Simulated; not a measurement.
## hypothetical EuI: which magnetic order is lowest

A self-consistent run ends on one state, which hangs on the start. Several orders of hypothetical EuI are therefore started and their energies compared.

Method: PBE with U = 6 eV on Eu f; plane-wave spin-polarised DFT, collinear, default PAW files, relaxation of atoms and cell.

This is a report of a sequence of runs, with most program output left out.

In doubt: couplings from runs with rigid moments are approximate, which bears on exchange couplings and what follows from them.

### Step 1. The structure

It takes space group P-3m1 (No. 164, trigonal). Conventional cell: a = 3.975 Å, b = 3.975 Å, c = 10.362 Å, α = 90.00°, β = 90.00°, γ = 120.00°. Eu has 3 I at 3.03 Å nearest. Nearest to I lie 3 Eu at 3.03 Å. invented: GdBr (P-3m1) with Eu for Gd, I for Br. Farther neighbours and most contacts between anions are not listed.

### Step 2. Coarse relaxation

Lattice and positions are set free, within the symmetry that the program keeps.

Contents of input.yaml:

```yaml
crystal:
  lattice:
    - [3.974835, 0.0, 0.0]
    - [-1.987418, 3.442308, 0.0]
    - [0.0, 0.0, 10.361731]
  atoms:
    - { symbol: Eu, position: [0.66666667, 0.33333333, 0.85941043], spin: 7.0 }
    - { symbol: Eu, position: [0.33333333, 0.66666667, 0.14058957], spin: 7.0 }
    - { symbol: I, position: [0.66666667, 0.33333333, 0.33186512] }
    - { symbol: I, position: [0.33333333, 0.66666667, 0.66813488] }
magnetization:
  spin_polarized: true
kpoints:
  mp_grid: { grid: [6, 6, 2] }
hamiltonian:
  xc: pbe
  hubbard: { sites: [{ species: Eu, l: f, u_eff: 6.0 }] }
scf:
  occupations: { method: fermi_dirac, width: 0.1 }
  lower_state_search: "off"
relax:
  adjacent_minimum: "off"
  f_tol: 0.05
  max_steps: 40
  cell: { stress_tol: 0.5 }
```

Launch:

```console
dft run input.yaml --threads 2 --pin off --max-ram 5120MiB --backend cpu --events-out ev --progress --plain --runs-dir out
```

Wall time 63 s (2 threads of Arm Neoverse V1, shared host); peak memory 0.68 GiB; 1.9 min of CPU time.

The steps of the relaxation:

| step | energy less that of the first step (eV) | largest force component (eV/Å) | pressure (GPa) | volume (Å³) |
| --- | --- | --- | --- | --- |
| 1 | 0.0000 | 0.9835 | 7.97 | 141.78 |
| 2 | -0.7354 | 0.4196 | 3.20 | 160.70 |
| 3 | -1.0431 | 0.2289 | 1.07 | 182.83 |
| 4 | -1.0732 | 0.2160 | -0.27 | 200.20 |
| 5 | -1.0947 | 0.0069 | 0.02 | 195.75 |
| 6* | -1.1268 | 0.0067 | 0.34 | 195.75 |

Relaxation steps marked * repeat the geometry before them on a plane-wave basis chosen anew for their cell, so energy and pressure can jump there.

Forces are held to the 12 operations that the run works with; a distortion that breaks them can't arise in this run.

| cell as run | before | after | change |
| --- | --- | --- | --- |
| a (Å) | 3.975 | 4.485 | +12.8 % |
| b (Å) | 3.975 | 4.485 | +12.8 % |
| c (Å) | 10.362 | 11.237 | +8.4 % |
| volume (Å³/atom) | 35.44 | 48.94 | +38.1 % |

The atoms that moved most (Å, as changes of fractional coordinates times the final cell):

| atom | dx | dy | dz | length |
| --- | --- | --- | --- | --- |
| Eu2 | 0.000 | 0.000 | 0.130 | 0.130 |
| Eu1 | 0.000 | 0.000 | -0.130 | 0.130 |
| I3 | 0.000 | 0.000 | -0.051 | 0.051 |
| I4 | 0.000 | 0.000 | 0.051 | 0.051 |

The relaxed structure:

```cif
data_structure
_symmetry_space_group_name_H-M 'P 1'
_symmetry_Int_Tables_number 1
_cell_length_a 4.4850
_cell_length_b 4.4850
_cell_length_c 11.2368
_cell_angle_alpha 90.000
_cell_angle_beta 90.000
_cell_angle_gamma 120.000
_cell_volume 195.75
loop_
_atom_site_label
_atom_site_type_symbol
_atom_site_fract_x
_atom_site_fract_y
_atom_site_fract_z
_atom_site_occupancy
Eu1 Eu 0.66667 0.33333 0.84781 1
Eu2 Eu 0.33333 0.66667 0.15219 1
I3 I 0.66667 0.33333 0.32735 1
I4 I 0.33333 0.66667 0.67265 1
```

The relaxation ends with a largest force component of 0.0067 eV/Å and a pressure of 0.34 GPa.

### Step 3. Relaxing the structure

This relaxation starts from the cell in which the run before ended, with a plane-wave basis chosen for that cell.

input.yaml, the sections that differ from step 2:

```yaml
crystal:
  lattice:
    - [4.4849801, 3.3e-07, 0.0]
    - [-2.24249033, 3.88410654, 0.0]
    - [0.0, 0.0, 11.23677549]
  atoms:
    - { symbol: Eu, position: [0.66666667, 0.33333333, 0.84780715], spin: 7.0 }
    - { symbol: Eu, position: [0.33333333, 0.66666667, 0.15219285], spin: 7.0 }
    - { symbol: I, position: [0.66666667, 0.33333333, 0.32735378] }
    - { symbol: I, position: [0.33333333, 0.66666667, 0.67264622] }
relax:
  adjacent_minimum: "off"
  f_tol: 0.01
  max_steps: 60
  cell: {}
# magnetization, kpoints, hamiltonian, scf: as in step 2
```

Wall time 73 s (2 threads); peak memory 0.71 GiB.

Step by step:

| step | energy less that of the first step (eV) | largest force component (eV/Å) | pressure (GPa) | volume (Å³) |
| --- | --- | --- | --- | --- |
| 1 | 0.0000 | 0.0067 | 0.34 | 195.75 |
| 2 | -0.0064 | 0.0319 | 0.13 | 201.25 |
| 3 | 0.0191 | 0.2770 | 0.12 | 205.52 |
| 4 | -0.0064 | 0.0211 | -0.08 | 205.62 |
| 5 | -0.0070 | 0.0060 | 0.03 | 206.26 |
| 6* | -0.0099 | 0.0061 | 0.03 | 206.26 |

Relaxation steps marked * repeat the geometry before them on a plane-wave basis chosen anew for their cell, so energy and pressure can jump there. Relaxation step 3 was tried and not accepted.

The run keeps the 12 symmetry operations that it works with, so distortions that break them were not tested.

| conventional cell, symmetrised | before | after | change |
| --- | --- | --- | --- |
| a (Å) | 4.485 | 4.547 | +1.4 % |
| b (Å) | 4.485 | 4.547 | +1.4 % |
| c (Å) | 11.237 | 11.517 | +2.5 % |
| volume (Å³/atom) | 48.94 | 51.57 | +5.4 % |

The atoms that moved most (Å, as changes of fractional coordinates times the final cell):

| atom | dx | dy | dz | length |
| --- | --- | --- | --- | --- |
| I4 | 0.000 | 0.000 | 0.116 | 0.116 |
| I3 | 0.000 | 0.000 | -0.116 | 0.116 |
| Eu2 | 0.000 | 0.000 | -0.040 | 0.040 |
| Eu1 | 0.000 | 0.000 | 0.040 | 0.040 |

The relaxed structure:

```cif
data_structure
_symmetry_space_group_name_H-M 'P 1'
_symmetry_Int_Tables_number 1
_cell_length_a 4.5475
_cell_length_b 4.5475
_cell_length_c 11.5173
_cell_angle_alpha 90.000
_cell_angle_beta 90.000
_cell_angle_gamma 120.000
_cell_volume 206.26
loop_
_atom_site_label
_atom_site_type_symbol
_atom_site_fract_x
_atom_site_fract_y
_atom_site_fract_z
_atom_site_occupancy
Eu1 Eu 0.66667 0.33333 0.85128 1
Eu2 Eu 0.33333 0.66667 0.14872 1
I3 I 0.66667 0.33333 0.31724 1
I4 I 0.33333 0.66667 0.68276 1
```

The relaxation ends with a largest force component of 0.0061 eV/Å and a pressure of 0.03 GPa.

### Step 4. Run 1 (ferro ++)

The first start has every moment pointing the same way.

input.yaml, the sections that differ from step 3:

```yaml
crystal:
  lattice:
    - [4.54745773, 3.3e-07, 0.0]
    - [-2.27372915, 3.93821375, 0.0]
    - [0.0, 0.0, 11.51734072]
  atoms:
    - { symbol: Eu, position: [0.66666667, 0.33333333, 0.85127868], spin: 7.0 }
    - { symbol: Eu, position: [0.33333333, 0.66666667, 0.14872132], spin: 7.0 }
    - { symbol: I, position: [0.66666667, 0.33333333, 0.31724273] }
    - { symbol: I, position: [0.33333333, 0.66666667, 0.68275727] }
checkpoint:
  write: ground.run
  compress: false
  write_wavefunctions: false
  write_every: 100000
# magnetization, kpoints, hamiltonian, scf: as in step 3
# relax: removed
```

Wall time 19 s (2 threads); peak memory 0.66 GiB; 34 s of CPU time.

Site moment by atom:

| atom | site moment (μB) |
| --- | --- |
| Eu1 | 6.97 |
| Eu2 | 6.97 |
| I3 | -0.03 |
| I4 | -0.03 |

The run ends ferromagnetic, with moments up to 6.97 μB.

### Step 5. Order 2, typed as antiferro +−

Opposed moments come next; the k mesh has the same density, so that energies compare.

Changes to input.yaml since step 4:

```diff
@@ -7,3 +7,3 @@
     - { symbol: Eu, position: [0.66666667, 0.33333333, 0.85127868], spin: 7.0 }
-    - { symbol: Eu, position: [0.33333333, 0.66666667, 0.14872132], spin: 7.0 }
+    - { symbol: Eu, position: [0.33333333, 0.66666667, 0.14872132], spin: -7.0 }
     - { symbol: I, position: [0.66666667, 0.33333333, 0.31724273] }
```

Elapsed: 20 s, on 2 threads; peak memory 0.61 GiB.

Site moment by atom:

| atom | site moment (μB) |
| --- | --- |
| Eu1 | 6.96 |
| Eu2 | -6.96 |
| I3 | 0.02 |
| I4 | -0.02 |

The run ends antiferromagnetic, with moments up to 6.96 μB, 1.01 meV an atom below the first run in free energy.

### Step 6. Run 3 (antiferro q=(0,1/2,0) +−+−)

Wavevectors q are in fractions of the reciprocal vectors of the first cell as typed.

This order needs a doubled cell of 8 atoms.

input.yaml, the sections that differ from step 5:

```yaml
crystal:
  lattice:
    - [4.54745773, 3.3e-07, 0.0]
    - [-4.5474583, 7.8764275, 0.0]
    - [0.0, 0.0, 11.51734072]
  atoms:
    - { symbol: Eu, position: [0.66666667, 0.166666665, 0.85127868], spin: 7.0 }
    - { symbol: Eu, position: [0.66666667, 0.666666665, 0.85127868], spin: -7.0 }
    - { symbol: Eu, position: [0.33333333, 0.333333335, 0.14872132], spin: 7.0 }
    - { symbol: Eu, position: [0.33333333, 0.833333335, 0.14872132], spin: -7.0 }
    - { symbol: I, position: [0.66666667, 0.166666665, 0.31724273] }
    - { symbol: I, position: [0.66666667, 0.666666665, 0.31724273] }
    - { symbol: I, position: [0.33333333, 0.333333335, 0.68275727] }
    - { symbol: I, position: [0.33333333, 0.833333335, 0.68275727] }
kpoints:
  mp_grid: { grid: [6, 3, 2] }
# magnetization, hamiltonian, scf, checkpoint: as in step 5
```

Wall time 30 s (2 threads); peak memory 1.5 GiB.

Site moment by atom:

| atom | site moment (μB) |
| --- | --- |
| Eu1 | 6.98 |
| Eu2 | -6.98 |
| Eu3 | 6.98 |
| Eu4 | -6.98 |
| I5 | -0.01 |
| I6 | 0.01 |
| I7 | -0.01 |
| I8 | 0.01 |

The run ends antiferromagnetic, with moments up to 6.98 μB, 4.38 meV an atom below the first run in free energy.

### Step 7. Run 4 (antiferro q=(0,1/2,0) +−−+)

A self-consistent run from these starting moments shows which magnetic state they lead to.

This order needs a doubled cell of 8 atoms.

Changes to input.yaml since step 6:

```diff
@@ -8,4 +8,4 @@
     - { symbol: Eu, position: [0.66666667, 0.666666665, 0.85127868], spin: -7.0 }
-    - { symbol: Eu, position: [0.33333333, 0.333333335, 0.14872132], spin: 7.0 }
-    - { symbol: Eu, position: [0.33333333, 0.833333335, 0.14872132], spin: -7.0 }
+    - { symbol: Eu, position: [0.33333333, 0.333333335, 0.14872132], spin: -7.0 }
+    - { symbol: Eu, position: [0.33333333, 0.833333335, 0.14872132], spin: 7.0 }
     - { symbol: I, position: [0.66666667, 0.166666665, 0.31724273] }
```

Elapsed: 32 s, on 2 threads; peak memory 1.5 GiB.

The run ends antiferromagnetic, with moments up to 6.95 μB, 2.65 meV an atom above the first run in free energy.

### Step 8. Energies of the orders

Lowest of the starts tried; no proof of the ground state. Ranking, by row:

| typed order | final state | order kept | energy over the lowest (meV an atom) | energy (meV a magnetic atom) | largest moment (μB) | net moment (μB a cell) | atoms |
| --- | --- | --- | --- | --- | --- | --- | --- |
| antiferro q=(0,1/2,0) +-+- | antiferromagnetic | yes | 0 | 0 | 6.978 | 0 | 8 |
| antiferro +- | antiferromagnetic | yes | 3.367 | 6.734 | 6.964 | 0 | 4 |
| ferro ++ | ferromagnetic | yes | 4.377 | 8.753 | 6.971 | 14.4 | 4 |
| antiferro q=(0,1/2,0) +--+ | antiferromagnetic | yes | 7.024 | 14.05 | 6.95 | 0 | 8 |

### Step 9. Check by the couplings

Couplings from a run on the lowest state (rigid moments), for some of the shells:

| pair | distance (Å) | mean J (meV) | range within the shell (meV) |
| --- | --- | --- | --- |
| Eu–Eu | 4.32 | 5.06 | 10 |
| Eu–Eu | 4.55 | -0.0179 | 2.8 |
| Eu–Eu | 6.27 | -1.35 | 0.48 |
| Eu–Eu | 7.75 | 0.00434 | 0.22 |
| Eu–Eu | 7.88 | -0.00465 | 0.21 |
| Eu–Eu | 8.51 | 0.00198 | 0 |
| Eu–Eu | 9.09 | -0.0977 | 0.041 |
| Eu–Eu | 9.65 | 0.00151 | 0 |

With E = −Σ J e·e over ordered pairs, summed pair by pair out to 11.52 Å, the orders cost (meV a magnetic atom):

| typed order | self-consistent | from the couplings |
| --- | --- | --- |
| antiferro q=(0,1/2,0) +-+- | 0.0 | 0.0 |
| antiferro +- | 6.7 | 39.6 |
| ferro ++ | 8.8 | 18.4 |
| antiferro q=(0,1/2,0) +--+ | 14.0 | 43.7 |

### Step 10. Results

```json
{
 "lowest state found": "antiferromagnetic (typed antiferro q=(0,1/2,0) +−+−)",
 "largest site moment in that state": "6.98 μB",
 "net moment a cell in that state": "0 μB",
 "next state": "antiferromagnetic, 6.73 meV a magnetic atom higher"
}
```

**Reading.** Of the runs that finished, the antiferromagnetic state from the start «antiferro q=(0,1/2,0) +−+−» lies lowest, with moments up to 6.98 μB, 6.7 meV a magnetic atom below the next, another antiferromagnetic state. The moments on Eu change by no more than 1 % between the orders, so they keep their size. The couplings rank the orders otherwise than the self-consistent runs; why was not tested. Over both relaxations the volume changed by +45.5 %. The shortest Eu–Eu distance went from 3.71 to 4.32 Å.

Caveats: Only free energies at a smearing of 0.1 eV are compared; with states at the Fermi level the differences shift at zero width. Only the starts of this study were tried, which is no proof of the ground state: further patterns and wavevectors are not in the ranking. The program's own search for lower states was off in the run that this rests on. The 4f shell is half filled, so it carries no orbital moment to first order.

[Logs and program files are shortened in this print: banners, set-up blocks, solver, clock and traceback lines can be left out without a mark of their own.]

[Logs are printed without paths, hosts, clocks, repeated set-up lines and the standing remarks that a program may print on its own settings, such as how far it seeks lower states.]

[Hosts, paths, dates, database ids (printed as entryN), source tags and the programs' standing remarks are cut or masked in the printed files.]

[Where a cell is said to come from a database of computed structures, the database is the Materials Project.]
